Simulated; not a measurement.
# The substitutional impurity Se_Br in SrBr2 (Pnma) at charge −1, part 2 of 2

How does the lattice of SrBr2 (Pnma) respond to Se_Br at charge −1, and which states lie at the filling edge? The model is a cell of 72 host atoms with 1 Br taken out and 1 Se put in.

Plane-wave PAW DFT, PBEsol; relaxation and single points of a defect supercell at fixed charge in a uniform background.

So far: Starting point; Geometry, PBEsol.

**3. Levels and charges at this geometry**

Level of this step: plane-wave PAW DFT, PBEsol; single point of a charged defect supercell on the structure relaxed with PBEsol; PAW set soft_1.

The relaxed structure is kept and the sampling changed to a 2×2×2 shifted mesh. This run also reports how far each state near the gap is spread.

The sampling is now a 2×2×2 shifted mesh.

Contents of qm1.point/input.yaml:

```yaml
crystal:
  checkpoint: "../qm1.relax.run"
  host: checkpoint
total_charge: -1
basis:
  ecutwfc: 420
  xc_grid: 2
hamiltonian:
  xc: pbesol
  pseudopotentials: { kind: paw, paw: { folder: soft_1 }, xc_functional: pbe }
kpoints:
  mp_grid: { grid: [2, 2, 2], shift: [0.5, 0.5, 0.5] }
scf:
  occupations: { method: fermi_dirac, width: 0.01 }
  max_iter: 60
output:
  forces: true
  eigenvalues: true
  charged_corrections:
    epsilon: [3.26, 3.26, 3.29]
    static_epsilon: [6.43, 6.55, 6.35]
    defect_position: [0.624914, 0.416667, 0.440036]
  eigenstates: { localisation: true }
  populations: true
  band_densities: [{ bands: [v1, v1] }, { bands: [c1, c1] }]
  write_density: true
  write_potential: true
  volumetric_format: npy
checkpoint:
  read: "../qm1.relax.run"
  write: "../qm1.point.run"
  compress: false
  write_wavefunctions: false
  write_every: 100000
```

Command:

```sh
> dft run input.yaml --threads 4 --pin off --max-ram 15073MiB --backend cpu --events-out ev --progress --plain --runs-dir out
```

Numbers of over 12 decimals in the logs are rounded to 6 here.

What it wrote:

```text
[...]
crystal.checkpoint: the structure is that of <dir>, a `relax` run, at its step 4: its result, under pbesol at a charge of -1 e; 72 atoms read, 0 with a starting moment; crystal.structure_sha256 for this input is
[...]
Crystal: 72 atoms, lattice volume = 2431.172 Å³
Basis set: ecut = 420 eV, 47533 PW (Γ), exchange–correlation on 160×192×216 points (8 copies of the dense FFT grid, shifted against one another)
Bands: 365, of which v1, the nominal top of the filled ones, is band 293 counted from 1 (292 counted from 0)
Symmetry: 1 space group operations
[...]
k-points: 4 of 8 (time reversal used)
[...]
Stability of the state it starts from, as read at its close in the unpolarized treatment: not read negative (Ritz values of 1 − χ₀K, real part plus size of imaginary part, from 1.0 to 1.9, by its mixing steps under no symmetry)
[...]
iter 1 solved again at ethr=4.59e-8 eV; its pass at ethr=3.10e-3 eV (dr2=2.69e-4 eV) is discarded
[...]
SCF iter   3: F=-217999.923741 eV  HF=-217999.923741 eV  |F-HF|=1.19e-9  |Δ(HF+E_count)|=   1.57e-7  Δρ=7.79e-7  dr2=2.65e-8  ethr=1.71e-11  ⟨swp⟩=20.2  Hψ=14574  notcnv=0
SCF 1 converged in 3 iterations: F = -217999.923741 eV  dr2 = 2.65e-8
[...]
SCF converged after 3 iterations
Free energy (F): -217999.923741 eV
[...]
Internal energy: -217999.923741 eV  (E = F + TS)
E sigma→0 (E₀):  -217999.923741 eV
Fermi energy:    6.186039 eV
[...]
--- Forces (eV/Å), atoms counted from 1 ---
  atom   1  Sr    -0.00626623     0.01155660     0.00407270
  atom   2  Sr    -0.00029222    -0.00071224    -0.00508029
  [... 1 atom left out ...]
  atom   4  Sr     0.00613266     0.00063448     0.00317904
  [... 6 atoms left out ...]
  atom  11  Br    -0.00541949     0.00069514     0.00249214
  [... 16 atoms left out ...]
  atom  28  Sr    -0.00427625    -0.01003098     0.00333753
  atom  29  Br     0.00223539     0.00126753    -0.00254776
  atom  30  Br    -0.00183222     0.00356319    -0.00124822
  [... 2 atoms left out ...]
  atom  33  Se    -0.00380788     0.01233411    -0.00647043
  [... 1 atom left out ...]
  atom  35  Br    -0.00186634    -0.00121673    -0.00063663
  [... 1 atom left out ...]
  atom  37  Sr     0.00179755    -0.00694849    -0.00637116
  [... 4 atoms left out ...]
  atom  42  Br     0.00099909    -0.00384770     0.00364600
  [... 5 atoms left out ...]
  atom  48  Br    -0.00136086     0.00148084     0.00181924
  [... 24 atoms left out ...]
  max |Σ_I F_I| component: 6.84e-5 eV/Å
[...]
F Makov-Payne    = n/a  (the rows are of the electrons' constant alone; dft place-levels tells what screens the charge)
[...]
--- Band table (eV) ---
[...]
[... further k-points left out ...]
--- Löwdin populations: 72 sites ---
  site symbol       q [e]
     0     Sr      8.4091
     1     Sr      8.4097
  [... 1 atom left out ...]
     3     Sr      8.4158
  [... 6 atoms left out ...]
    10     Br      7.6756
  [... 16 atoms left out ...]
    27     Sr      8.4159
    28     Br      7.6738
    29     Br      7.6798
  [... 2 atoms left out ...]
    32     Se     17.3152
  [... 1 atom left out ...]
    34     Br      7.6755
  [... 1 atom left out ...]
    36     Sr      8.4123
  [... 4 atoms left out ...]
    41     Br      7.6708
  [... 5 atoms left out ...]
    47     Br      7.6736
  [... 24 atoms left out ...]
  spilling = 0.009903 (of n_electrons = 586.000000)
--- Band densities, each state counted as filled ---
  window                                       electrons  max residual (eV)  cut levels
  bands: [v1, v1]                               2.000000             3.5e-9           0
  bands: [c1, c1]                               2.000000             1.6e-4           0
```

It took 8.4 min on 4 threads of Arm Neoverse V1, shared host; peak memory 13 GiB.

Under PBEsol at a 2×2×2 shifted mesh the largest force component on this structure is 0.01 eV/Å.

From eigenstates.tsv, first k-point; energies on the run's zero. The participation number counts the atoms that a state is spread over, of 72; bands count from 0.

```tsv
spin	band	energy (eV)	occupation	participation	largest share on	share
both	287	2.678	2.00	19.0	Br10	0.16
both	288	2.685	2.00	20.8	Br34	0.11
both	289	2.739	2.00	24.7	Br9	0.10
both	290	4.387	2.00	1.7	Se33	0.75
both	291	4.402	2.00	1.8	Se33	0.74
both	292	4.684	2.00	1.7	Se33	0.77
both	293	7.689	0.00	69.3	Sr62	0.02
both	294	7.837	0.00	52.4	Sr62	0.04
both	295	7.870	0.00	53.7	Sr62	0.05
both	296	7.915	0.00	49.2	Sr38	0.05
both	297	7.968	0.00	45.7	Sr64	0.06
```

Under PBEsol at the first k-point of a 2×2×2 shifted mesh, the highest filled state is spread over 2 of 72 atoms, and the lowest empty one, 3.01 eV above it, is spread over 69 of 72 atoms.

Valence electrons by atom (Löwdin), nearest atoms first, with the excess over far atoms of the same element, which can also hold differences between inequivalent host sites (the log counts sites from 0):

```tsv
atom	distance from the centre (Å)	electrons	excess
Se33	0.01	17.315	-
Sr28	2.87	8.416	0.006
Sr4	2.88	8.416	0.006
Sr37	2.88	8.412	0.003
Br42	3.91	7.671	-0.012
Br35	3.91	7.675	-0.007
Br11	3.92	7.676	-0.007
Br30	3.93	7.680	-0.003
```

Smooth density of the highest filled band in the ac plane at fractional y = 0.417, through the centre, with atoms of Sr and Br and Se within 0.45 Å of it.

Ten even steps from '0' (-0.03 Å⁻³) to '9' (0.40 Å⁻³), each cell a mean:
```
00000000000000000000000000000000
00000000000000000000000000000000
00000000000000000000000000000000
00000000000000000000000000000000
00000000000000000000000000000000
00000000000000000000000000000000
00000000000000000000000000000000
00000000000000000000000000000000
00000000000000000000000000000000
00000000000000000000000000010000
00000000000000000010000000000000
00000000000000011232100000000000
00000000000000013696113221000000
00000000000000013671058531100000
00000000000000011111256421000000
00000000000000000000112111000000
00000000000000000000000000000000
00000000000000000000000000000000
00000000000000000000000000000000
00000000000000000000000000000000
00000000000000000000000000000000
00000000000000000000000000000000
00000000000000000000000000000000
00000000000000000000000000000000
```
Columns run along a (11.2 Å), rows up along c (15.4 Å). Atoms in or near the plane, at fractional coordinates: Sr at (0.83, 0.07), Sr at (0.33, 0.18), Br at (0.61, 0.19), Br at (0.13, 0.31), Br at (0.11, 0.06), Se at (0.62, 0.44), Sr at (0.82, 0.56), Sr at (0.34, 0.68), Br at (0.61, 0.69), Br at (0.13, 0.81), Br at (0.11, 0.56), Br at (0.63, 0.94).

Smooth density of the lowest empty band in the ac plane at fractional y = 0.417, through the centre, with atoms of Sr and Br and Se within 0.45 Å of it.

Ten even steps from '0' (-0.55 × 1e-3 Å⁻³) to '9' (3.51 × 1e-3 Å⁻³), each cell a mean:
```
32222234555443322123574223444444
33333445555443322134497223444444
32222223444443322124542234444433
21357842234433332211122344444333
11343982233443332222223455444332
21234532233333322122222344443332
22222233225522321266752234433332
22223343248731221243452233433333
22122222224422332122222233332222
11244322233333332211122222452122
12435732233333322211111113552122
11345322233332222111221122322232
22212223333332211122344222233333
33223334443322211132044212233333
22211222333322211123332122333322
11245531223322221111112233333322
11333862223333222211223344433322
21234422223333322111112344433322
22222222225422321244432234443333
32223333248722221243563234444333
32222233225422322135531233443333
21345422334444332211112212452233
13546832344444332222222213772232
12477422344443332211222223443333
```
Columns run along a (11.2 Å), rows up along c (15.4 Å). Atoms in or near the plane, at fractional coordinates: Sr at (0.83, 0.07), Sr at (0.33, 0.18), Br at (0.61, 0.19), Br at (0.13, 0.31), Br at (0.11, 0.06), Se at (0.62, 0.44), Sr at (0.82, 0.56), Sr at (0.34, 0.68), Br at (0.61, 0.69), Br at (0.13, 0.81), Br at (0.11, 0.56), Br at (0.63, 0.94).

Valence density in the ac plane at fractional y = 0.417, through the centre, with atoms of Sr and Br and Se within 0.45 Å of it. It is the smooth field of the valence electrons, not physical close to the nuclei.

Ten steps, logarithmic in the rise over the least value, from '_' (0 e/Å³) to '@' (29 e/Å³), each cell a mean:
```
____......________________________..--------::..________________
________________________________..::--::..----..________________
______......______________________..::::--::::..________________
__..::------::..______________________....______________________
__::--::__::--::________________________________________________
__..::------::..__________________....::::..____________________
______......____..--====--..____..::--::----::__________________
______________..--========--..__..----..::--::..________________
____........____::--====--::______..::::::::..____......________
..::------::::..____....______________________..::--====--..____
..----....--::..______________________________..--========::____
..::::----::..______________________............::--====::..____
____........______________________..--**##++::....______________
________________________________..::==%%@@##--..________________
____........______________________..::----::....________________
__..::------::..______________________......____________________
..::--::__----..________________________________________________
__..::------::..____....____________........____________________
______......__..::--====--..____..::------::..__________________
______________..--========--......----__::--::..________________
____........____..--====--..____..::::----::..____..::::..______
..::------::....______________________....____..::========::____
..----..::--::..______________________________..--========::..__
..::::----::..______________________..........__..::----::..____
```
Columns run along a (11.2 Å), rows up along c (15.4 Å). Atoms in or near the plane, at fractional coordinates: Sr at (0.83, 0.07), Sr at (0.33, 0.18), Br at (0.61, 0.19), Br at (0.13, 0.31), Br at (0.11, 0.06), Se at (0.62, 0.44), Sr at (0.82, 0.56), Sr at (0.34, 0.68), Br at (0.61, 0.69), Br at (0.13, 0.81), Br at (0.11, 0.56), Br at (0.63, 0.94).

**4. One more run at this charge**

The same structure is run with another model, to see what that does to the forces and levels; the change is named below.

Contents of qm1.try0/input.yaml:

```yaml
crystal:
  lattice:
    - [11.2283681, 0.0, 0.0]
    - [0.0, 14.05668842, 0.0]
    - [0.0, 0.0, 15.40337918]
  atoms:
    - { symbol: Sr, position: [0.83034988, 0.08426058, 0.07003385] }
    - { symbol: Sr, position: [0.17007332, 0.24940544, 0.43148581] }
[... 1 atom line left out ...]
    - { symbol: Sr, position: [0.66665359, 0.25850472, 0.32504509] }
    - { symbol: Br, position: [0.38774198, 0.24792584, 0.30675184] }
[... 5 atom lines left out ...]
    - { symbol: Br, position: [0.89812574, 0.24284479, 0.43967135] }
[... 12 atom lines left out ...]
    - { symbol: Br, position: [0.375494, 0.24627319, 0.55987869] }
[... 3 atom lines left out ...]
    - { symbol: Sr, position: [0.66681001, 0.57403807, 0.32513714] }
    - { symbol: Br, position: [0.38772872, 0.58492727, 0.30672243] }
    - { symbol: Br, position: [0.60719286, 0.41620809, 0.1852646] }
[... 2 atom lines left out ...]
    - { symbol: Se, position: [0.62484107, 0.41610349, 0.44064009] }
[... 1 atom line left out ...]
    - { symbol: Br, position: [0.89805837, 0.58972583, 0.43972283] }
[... 1 atom line left out ...]
    - { symbol: Sr, position: [0.82434444, 0.41640055, 0.55812776] }
[... 4 atom lines left out ...]
    - { symbol: Br, position: [0.60886149, 0.41639046, 0.69342463] }
[... 5 atom lines left out ...]
    - { symbol: Br, position: [0.3756681, 0.58623975, 0.55989107] }
[... 23 atom lines left out ...]
    - { symbol: Br, position: [0.37723768, 0.9164421, 0.56022341] }
  host:
    repeats: [1, 3, 2]
    atoms:
      - { symbol: Sr, position: [0.83182333, 0.25, 0.13628497] }
      - { symbol: Sr, position: [0.16817667, 0.75, 0.86371503] }
      # ... 10 more atoms of the perfect host
total_charge: -1
basis:
  ecutwfc: 420
  xc_grid: 2
hamiltonian:
  xc: pbesol
  dispersion: d3bjatm
  pseudopotentials: { kind: paw, paw: { folder: soft_1 }, xc_functional: pbe }
kpoints:
  mp_grid: { grid: [1, 1, 1], shift: [0.0, 0.0, 0.0] }
scf:
  occupations: { method: fixed }
  max_iter: 60
output:
  forces: true
  eigenvalues: true
  charged_corrections:
    epsilon: [3.26, 3.26, 3.29]
    static_epsilon: [6.43, 6.55, 6.35]
    defect_position: [0.624914, 0.416667, 0.440036]
```

What it wrote:

```text
[...]
Crystal: 72 atoms, lattice volume = 2431.172 Å³
Basis set: ecut = 420 eV, 47533 PW (Γ), exchange–correlation on 160×192×216 points (8 copies of the dense FFT grid, shifted against one another)
Bands: 365, of which v1, the nominal top of the filled ones, is band 293 counted from 1 (292 counted from 0)
Symmetry: 1 space group operations
[...]
k-points: 1
[...]
SCF iter   1: F=—  HF=-218049.558114 eV  |F-HF|=—  |Δ(HF+E_count)|=         —  Δρ=3.76e-2  dr2=9.17e1  ethr=3.10e-3  ⟨swp⟩=12.0  Hψ=1670  notcnv=0  defer=70
[...]
SCF iter   3: F=—  HF=-218016.199678 eV  |F-HF|=—  |Δ(HF+E_count)|=    5.65e0  Δρ=5.08e-3  dr2=1.21e0  ethr=2.64e-3  ⟨swp⟩=5.0  Hψ=669  notcnv=0  defer=43
automatic band count: iteration 3 solves 340 bands in place of 365: the levels show a gap, and the empty bands left out lie too high to hold charge; the band table lists the bands solved (type scf.n_extra_bands for more)
SCF iter   4: F=—  HF=-218016.099679 eV  |F-HF|=—  |Δ(HF+E_count)|=   1.00e-1  Δρ=1.15e-3  dr2=6.20e-2  ethr=2.07e-4  ⟨swp⟩=7.0  Hψ=1005  notcnv=0  defer=45
[...]
SCF iter  10: F=-218016.154143 eV  HF=-218016.154143 eV  |F-HF|=1.05e-7  |Δ(HF+E_count)|=   2.87e-6  Δρ=1.34e-6  dr2=7.50e-8  ethr=1.71e-11  ⟨swp⟩=31.0  Hψ=3157  notcnv=0
SCF 1 converged in 10 iterations: F = -218016.154143 eV  dr2 = 7.50e-8
[...]
SCF converged after 10 iterations
Free energy (F): -218016.154143 eV
[...]
Internal energy: -218016.154143 eV  (E = F + TS)
E sigma→0 (E₀):  -218016.154143 eV
Fermi energy:    4.691932 eV
[...]
--- Forces (eV/Å), atoms counted from 1 ---
  atom   1  Sr    -0.01987674     0.01201545     0.00038108
  atom   2  Sr     0.01144590    -0.00095078     0.00298544
  [... 1 atom left out ...]
  atom   4  Sr     0.01508816     0.01135702     0.00859638
  [... 6 atoms left out ...]
  atom  11  Br    -0.00386436    -0.00530385     0.00524317
  [... 16 atoms left out ...]
  atom  28  Sr     0.00472113    -0.02070320     0.00872633
  atom  29  Br    -0.00396889     0.00225616    -0.01082874
  atom  30  Br    -0.00191659     0.00350693     0.00214787
  [... 2 atoms left out ...]
  atom  33  Se     0.01233449     0.01225950    -0.00872396
  [... 1 atom left out ...]
  atom  35  Br    -0.00040376     0.00480142     0.00221107
  [... 1 atom left out ...]
  atom  37  Sr    -0.01584683    -0.00695689    -0.01646922
  [... 4 atoms left out ...]
  atom  42  Br    -0.00080724    -0.00374935     0.01375132
  [... 5 atoms left out ...]
  atom  48  Br    -0.00319686    -0.00265804    -0.00453116
  [... 24 atoms left out ...]
  max |Σ_I F_I| component: 4.95e-5 eV/Å
[...]
--- Band table (eV) ---
[...]
```

The job ended after 39 s (4 threads; peak memory 2.7 GiB; 2.5 min of CPU time).

The change under test: hamiltonian.dispersion = "d3bjatm" and kpoints.mp_grid.shift = [0.0, 0.0, 0.0] (was [0.25, 0.25, 0.25]). Keys that steer the run, such as step limits, occupations and the start, can differ too, as the input shows.

With another functional, other potentials or another cell content the total energies don't compare. The largest force component is 0.021 eV/Å, against 0.012 at the end of the first run.

From the caveats of place-levels on the PBEsol run of this state at a 2×2×2 shifted mesh, each cut to its opening words:

- charge −1: its displacements don't fall off away from the defect: farther atoms stand 0.02 Å off the host's places

**5. Outcome**

```
charge                                                                 : −1
total moment                                                           : none, the run has no spin polarisation
energy gained in the first finished relaxation of this state as set up : 0.65 eV, from the randomly displaced start
largest displacement from the ideal sites                              : 0.17 Å
neighbours of Se33                                                     : Sr 2.88, Sr 2.88, Sr 2.88, Br 3.90, Br 3.92, Br 3.92, Br 3.94 Å
correction by place-levels, image charge and alignment (PBEsol)        : 0.21 eV
move of Se33 off its site                                              : 0.02 Å
highest filled state at the first k-point                              : spread over 2 of 72 atoms
lowest empty state at the first k-point                                : 3.01 eV above it, spread over 69 of 72 atoms
```

At charge −1 the cell relaxes by 0.65 eV from its start (a figure that depends in part on that start) in its first finished relaxation; after the last one (PBEsol) atoms stand up to 0.17 Å from the ideal sites; at the first k-point the highest filled state is spread over 2 of 72 atoms and the lowest empty one lies 3.01 eV above it. place-levels (PBEsol) holds charge −1 at 0 μB, and puts (0/−1) at 1.72 eV above the valence top, with a gap of 4.42 eV. The energy fell by 0.646 eV from the randomly displaced start; against the sites as typed, Sr37 ends farthest off, by 0.17 Å, once the mean shift is taken out. Against a neutral run at the same places, place-levels reads the difference in charge as narrow (1.19 Å where it is widest against the cell, wide from 1.94 Å); the carrier so read can be that of either run. Keep in mind: PBEsol makes the gap too small and tends to spread out bound carriers.

[Logs are printed without paths, hosts, clocks, repeated set-up lines and the standing remarks that a program may print on its own settings, such as how far it seeks lower states.]

[Hosts, paths, dates, database ids (printed as entryN), source tags and the programs' standing remarks are cut or masked in the printed files.]

[A defect's name tells the site on which it was built; relaxed atoms can leave that site.]

[For some hosts the program warned that the k-mesh of the response run may be too coarse for force constants and the static dielectric constant; such warnings are not shown here.]
